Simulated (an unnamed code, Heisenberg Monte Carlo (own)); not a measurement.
# CoO: the spin model worked by hand

Task: from a short table of exchange couplings for CoO, derive the molecular field and what follows from it.

Main program and level: unnamed code; PBEsol with U = 3.5 eV on Co d; plane-wave spin-polarised DFT, collinear, PAW, exchange couplings from one run's states; PAW set soft_1.

In doubt: couplings from runs with rigid moments are approximate, which bears on exchange couplings and what follows from them.

### Step 1. The structure

Symmetry: I4/mmm, No. 139, tetragonal system. Conventional cell: a = 3.016 Å, b = 3.016 Å, c = 4.214 Å, α = 90.00°, β = 90.00°, γ = 90.00°. Nearest to Co lie 6 O at 2.11 to 2.13 Å. Nearest to O lie 6 Co at 2.11 to 2.13 Å. Farther neighbours and most contacts between anions are not listed.

### Step 2. What the run gave

Contents of input.yaml:

```yaml
crystal:
  lattice:
    - [-1.508, 1.508, 2.1072475377]
    - [3.016, -3.016, 4.2144950754]
    - [1.508, 1.508, -2.1072475377]
  atoms:
    - { symbol: Co, position: [0.0, 0.0, 0.0], spin: 2.5 }
    - { symbol: Co, position: [0.0, 0.5, 0.0], spin: -2.5 }
    - { symbol: O, position: [0.5, 0.25, 0.0] }
    - { symbol: O, position: [0.5, 0.75, 0.0] }
magnetization:
  spin_polarized: true
kpoints:
  mp_grid: { grid: [12, 6, 12] }
  band_path:
    path:
      - [0.0, 0.0, 0.0]
      - [0.3445074879, -0.6890149759, 0.3445074879]
      - [0.6554925121, -0.3109850241, -0.3445074879]
      - [0.5, 0.0, -0.5]
      - [0.0, 0.0, 0.0]
      - [0.5, 0.5, -0.5]
      - [0.6859850241, 0.1280299517, -0.3140149759]
    npoints: 11
hamiltonian:
  xc: pbesol
  hubbard:
    sites: [{ species: Co, l: d, u_eff: 3.5, starting_ns: occupation_matrices }]
    projectors: ortho-atomic
  pseudopotentials: { kind: paw, paw: { folder: soft_1 }, xc_functional: pbe }
scf:
  occupations: { method: fermi_dirac, width: 0.05 }
  lower_state_search: "off"
output:
  write_bands: true
  eigenstates:
    nscf_kmesh: { grid: [12, 6, 12] }
    top_band: c46
    exchange_couplings: { magnetic: [{ species: Co }] }
checkpoint:
  read: ground.run
```

Started as:

```
dft run input.yaml --threads 4 --pin off --max-ram 8192MiB --backend cpu --events-out ev --progress --plain --runs-dir out
```

Numbers of over 12 decimals in the logs are rounded to 6 here.

What it wrote:

```text
[...]
k-point 1 ↑: bands = [... 19 lower, 11.3844, 11.6075, 11.6812, 12.0758, 15.2898, 15.7318, 16.4516, 16.6244, ... 4 higher]
  k-point 2 ↑: bands = [... 19 lower, 11.3217, 11.5212, 12.0144, 12.0745, 15.3210, 15.7975, 16.6200, 17.6200, ... 4 higher]
  k-point 241 ↓: bands = [... 19 lower, 11.6572, 11.7914, 12.1992, 12.4485, 15.5725, 16.3662, 16.4252, 20.9235, ... 4 higher]
Occupation matrices written to <dir>
[key lines of the parts left out:]
SCF converged after 15 iterations
Magnetization: 0.0000 μB (23.0000 up, 23.0000 down)
Free energy (F): -11302.981844 eV
Fermi energy:    13.996286 eV
```

Wall time 15 min (4 threads of Arm Neoverse V2, shared host); peak memory 1.6 GiB.

This run about the antiferromagnetic state, at constrained moments, gave the couplings below. The convention is E = −Σ J_ij e_i·e_j over ordered pairs of unit vectors, so every pair counts twice and J > 0 favours parallel moments. The Co atoms that carry the moments see the same couplings, so one of them stands for all; s is +1 for neighbours whose moment is parallel in this state and −1 for opposed ones.

```
distance (Å)  neighbours z   s  J (meV)
        3.00             4  +1     2.08
        3.00             4  -1    0.377
        3.02             2  +1     1.86
        3.02             2  -1    0.403
        4.21             2  -1    -7.71
        4.27             4  -1    -7.64
```

Shells beyond 4.27 Å are left out: from this cut on the running sum stays, over the next shells, within 2.5 % of the sum out to 9.5 Å, so closeness to the program's value is partly built in; the exercise shows the formula.

### Step 3. Mean-field temperature

Replace the neighbours of one spin by their thermal mean, ⟨e_j⟩ = s_j m ẑ. Since each pair enters the energy twice, the spin feels E = −h e_z with h = 2 J₀ m and J₀ = Σ z s J. A classical unit vector in this field has m = L(h/k_BT), and the Langevin function starts as L(x) ≈ x/3. A solution with m ≠ 0 first appears where 2 J₀/(3 k_BT) = 1.

| distance (Å) | z × s × J | term (meV) | running J₀ (meV) | 2 J₀/3k_B (K) |
| --- | --- | --- | --- | --- |
| 3.00 | 4 × (+1) × (2.08) | 8.32 | 8.32 | 64.4 |
| 3.00 | 4 × (-1) × (0.377) | -1.51 | 6.81 | 52.7 |
| 3.02 | 2 × (+1) × (1.86) | 3.72 | 10.5 | 81.5 |
| 3.02 | 2 × (-1) × (0.403) | -0.806 | 9.73 | 75.2 |
| 4.21 | 2 × (-1) × (-7.71) | 15.4 | 25.1 | 195 |
| 4.27 | 4 × (-1) × (-7.64) | 30.6 | 55.7 | 431 |

With k_B = 0.08617 meV/K: T = 2 × 55.71 / (3 × 0.08617) = 431 K. The program, summing all shells, gives 423 K.

### Step 4. A check against total energies

The energy of a collinear order is −Σ z s J a spin, with the signs s of that order. Summed by program over every pair out to 9.5 Å, against the free energies of self-consistent runs at a smearing of 0.05 eV (meV a magnetic atom, above «antiferro q=(0,1/2,0) +−»; q in fractions of the reciprocal vectors of the smallest cell):

| typed order | from the couplings | self-consistent | largest moment (μB) |
| --- | --- | --- | --- |
| ferro + | 87.7 | 103 | 2.58 |
| antiferro q=(0,0,1/2) +− | 106 | 123 | 2.58 |
| antiferro q=(1/2,1/2,1/2) +− | 106 | 123 | 2.57 |

### Step 5. Results

- J₀ from the table: 55.7 meV
- mean-field temperature by hand: 431 K
- mean-field temperature of the program: 423 K

In words: The table gives J₀ = 55.7 meV and a mean-field temperature of 431 K, 1.8 % from the program's value. Summed by distance, the neighbours at 4.27 Å support the order most, with 30.6 meV. The couplings miss the energies of the other orders by up to 15 %; leaving out the last 1 Å of pairs moves the sums by up to 0.181 meV. Fluctuations lower the estimate: 338 K by Tyablikov, 327 K by Monte Carlo (own code), smoothed heat-capacity peak and 360 K by its susceptibility peak, against 423 K in mean field.

To bear in mind: In sibling runs with other settings (the kind of rotation, the Hubbard U and strain; 12 of 12 at rigid moments) the mean-field temperature, where this order stays the lowest by its couplings, runs from 318 to 612 K; it is not, or not firmly, in 1 (U = 0). This exercise is set only for crystals whose listed pairs give the program's mean-field value within 4 %, so that agreement is no test of the method. Temperatures are for classical spins of fixed length. The cell is a database entry; whether it is the phase that this substance takes at low temperature was not checked, so the results belong to this structure alone. The program's own search for lower states was off in the run that this rests on.

[Logs and program files are shortened in this print: banners, set-up blocks, solver, clock and traceback lines can be left out without a mark of their own.]

[Logs are printed without paths, hosts, clocks, repeated set-up lines and the standing remarks that a program may print on its own settings, such as how far it seeks lower states.]

[Hosts, paths, dates, database ids (printed as entryN), source tags and the programs' standing remarks are cut or masked in the printed files.]

[Where a cell is said to come from a database of computed structures, the database is the Materials Project.]
